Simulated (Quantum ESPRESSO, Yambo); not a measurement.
**A GW run on CsH (Fm-3m) in Yambo, with inputs changed**

Aim: change inputs of a GW run on CsH (Fm-3m) and see what moves.

Main program and level: Yambo 5.3.0; PBEsol and many-body steps on it, plane waves.

Report form: the programs' logs are mostly left out.

The database entry behind the starting cell differs from later determinations by our own check (0.1 to 0.3 % short, probably kX units), so it need not match the best structure at ambient conditions.

## 1. Set-up

Symmetry: Fm-3m, No. 225, cubic system. Conventional cell: a = 6.376 Å, b = 6.376 Å, c = 6.376 Å, α = 90.00°, β = 90.00°, γ = 90.00°. Cs has 6 H at 3.19 Å nearest. Nearest to H lie 6 Cs at 3.19 Å. Farther neighbours are not listed.

As a file:

```cif
data_structure
_symmetry_space_group_name_H-M 'P 1'
_symmetry_Int_Tables_number 1
_cell_length_a 4.5085
_cell_length_b 4.5085
_cell_length_c 4.5085
_cell_angle_alpha 60.000
_cell_angle_beta 60.000
_cell_angle_gamma 60.000
_cell_volume 64.80
loop_
_atom_site_label
_atom_site_type_symbol
_atom_site_fract_x
_atom_site_fract_y
_atom_site_fract_z
_atom_site_occupancy
Cs1 Cs 0.00000 0.00000 0.00000 1
H2 H 0.50000 0.50000 0.50000 1
```

The cell and positions come from the Crystallography Open Database and are kept as given unless a step says otherwise. Spin-orbit coupling is left out unless a step names it.

## 2. Base

This step: Yambo 5.3.0; G0W0 on PBEsol, plane waves, norm-conserving pseudopotentials.

Now the one-shot GW correction: screening in the RPA, then the self-energy of the levels asked for.

File gw2.in:

```
HF_and_locXC
gw0
dyson
ppa
em1d
rim_cut
RandQpts= 1000000
RandGvec= 1 RL
EXXRLvcs= 64 Ry
VXCRLvcs= 256 Ry
Chimod= "HARTREE"
% BndsRnXp
 1 | 242 |
%
NGsBlkXp= 16 Ry
% LongDrXp
 1 | 1 | 1 |
%
% GbndRnge
 1 | 242 |
%
DysSolver= "n"
ExtendOut
PPAPntXp= 27.21138 eV
% QPkrange
 3 | 3 | 4 | 7 |
 1 | 1 | 4 | 7 |
%
```

On the command line:

```sh
> OMP_NUM_THREADS=1 mpirun -n 4 yambo -F gw2.in -J gw2 -C gw2 > gw2.log
```

Elapsed: 5.4 min, on 4 MPI ranks of Arm Neoverse V2, shared host; peak memory 2 GiB; 22 min of CPU time.

Numbers from this step:

```yaml
g0w0_gap_on_the_points_computed: 4.343 eV
starting_gap_on_the_mesh: 2.149 eV
k_of_the_valence_top: 0, 0, -0.5
k_of_the_conduction_bottom: 0, 0, -0.5
least_direct_g0w0_gap_on_the_computed_points: 4.343 eV
z_at_the_valence_top: 0.7965
z_at_the_conduction_bottom: 0.8487
```

The gap on the mesh goes from 2.15 eV to 4.34 eV, a correction of +2.19 eV.

## 3. Fewer bands in the self-energy

gw6.in, as its differences from gw2.in of step 2:

```diff
@@ -19,3 +19,3 @@
 % GbndRnge
- 1 | 242 |
+ 1 | 15 |
 %
```

On the command line:

```sh
> OMP_NUM_THREADS=1 mpirun -n 4 yambo -F gw6.in -J gw6,gw2_W -C gw6 > gw6.log
```

Run time: 18 s. Hardware: 4 MPI ranks; peak memory 1.3 GiB; 73 s of CPU time.

This step gave:

- G0W0 gap on the points computed: 3.997 eV
- starting gap on the mesh: 2.149 eV
- k of the valence top: 0, 0, -0.5
- k of the conduction bottom: 0, 0, -0.5
- least direct G0W0 gap on the computed points: 3.997 eV
- Z at the valence top: 0.8126
- Z at the conduction bottom: 0.8609

## 4. Zero field direction

gw8.in, as its differences from gw6.in of step 3:

```diff
@@ -16,6 +16,6 @@
 % LongDrXp
- 1 | 1 | 1 |
+ 0 | 0 | 0 |
 %
 % GbndRnge
- 1 | 15 |
+ 1 | 242 |
 %
```

On the command line:

```sh
> OMP_NUM_THREADS=1 mpirun -n 4 yambo -F gw8.in -J gw8 -C gw8 > gw8.log
```

The job ended after 5.4 min (4 MPI ranks; peak memory 2 GiB; 21 min of CPU time).

The run ended normally, though the input holds a fault or crude settings.

The fault put into this input: zero field direction.

## 5. The runs together

Times are wall times on 4 MPI ranks of Arm Neoverse V2, shared host, good to a factor of about two.

| run | mesh | bands | screening cutoff (eV) | DFT gap (eV) | gap on the mesh (eV) | direct (eV) | time |
| --- | --- | --- | --- | --- | --- | --- | --- |
| base | 4×4×4 | 242 | 217.7 | 2.149 | 4.343 | 4.343 | 5.4 min |
| fewer bands in the self-energy | 4×4×4 | 15 | 217.7 | 2.149 | 3.997 | 3.997 | 18 s |

## 6. What came out

```yaml
base: 4.343 eV
fewer_bands_in_the_self_energy: 3.997 eV
known_limits: not at the basis limit; no spin-orbit coupling
```

What this shows: Fewer bands in the self-energy: −0.345 eV against base (keys changed: GbndRnge). Bands and cutoff are finite, so the gap is not at the basis limit. The miss can reach some tenths of an eV and take either sign; the mesh is an error of its own. In the G0W0 runs levels were corrected at 2 k points alone, so a gap called «on the mesh» is the least over those, and an edge elsewhere would be missed. The many-body steps are scalar-relativistic: spin-orbit coupling is not in them.

[Paths, hosts, dates, memory and timing lines, banners, echoed tables and standing remarks are left out of the program output.]

[Logs are printed without paths, hosts, clocks, repeated set-up lines and the standing remarks that a program may print on its own settings, such as how far it seeks lower states.]

[Runs of the session that timed out or met a known fault of the program may be left out.]

[Hosts, paths, dates, database ids (printed as entryN), source tags and the programs' standing remarks are cut or masked in the printed files.]

[This study's Quantum ESPRESSO runs used version 7.5.]
